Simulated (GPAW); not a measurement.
An input for GPAW 26.7.0 (TlCl (Pm-3m)):

```python
import json
import numpy as np
from gpaw.mpi import world
from gpaw.response.g0w0 import G0W0

gw = G0W0('full.gpw',
    filename='gw',
    kpts=[0, 4],
    bands=(8, 12),
    ecut=200.0,
    integrate_gamma='WS',
    ppa=True,
    ecut_extrapolation=True)
gw.calculate()
res = {mode: {k: v for k, v in r.items() if k != 'sigma_eskwn'}
       for mode, r in gw.all_results.items()}

if world.rank == 0:
    with open('result.json', 'w') as f:
        json.dump(res, f, default=lambda x: x.tolist())
```

The database entry behind the starting cell differs from later determinations by our own check (0.1 to 0.3 % short, probably kX units), so it need not match the best structure at ambient conditions.

```sh
mpirun -n 4 gpaw python run.py
```

The stored states that it reads are on a 4×4×4 mesh. The structure is cubic, space group Pm-3m (No. 221). Conventional cell: a = 3.834 Å, b = 3.834 Å, c = 3.834 Å, α = 90.00°, β = 90.00°, γ = 90.00°. Tl has 8 Cl at 3.32 Å nearest. Cl has 8 Tl at 3.32 Å nearest. Farther neighbours and most contacts between anions are not listed.

**Question.** How long will it take on 4 MPI ranks of Intel Xeon 6975P-C (Granite Rapids), shared host, and how much memory?

It took 8.4 min; on shared hardware allow 4.2 min to 17 min. Peak host memory was 1.4 GiB.

The screening grows as filled bands × empty bands × pairs of k points, times the square of the screening basis for the matrix.

[Paths, hosts, dates, memory and timing lines, banners, echoed tables and standing remarks are left out of the program output.]

[Logs are printed without paths, hosts, clocks, repeated set-up lines and the standing remarks that a program may print on its own settings, such as how far it seeks lower states.]

[Runs of the session that timed out or met a known fault of the program may be left out.]

[Hosts, paths, dates, database ids (printed as entryN), source tags and the programs' standing remarks are cut or masked in the printed files.]
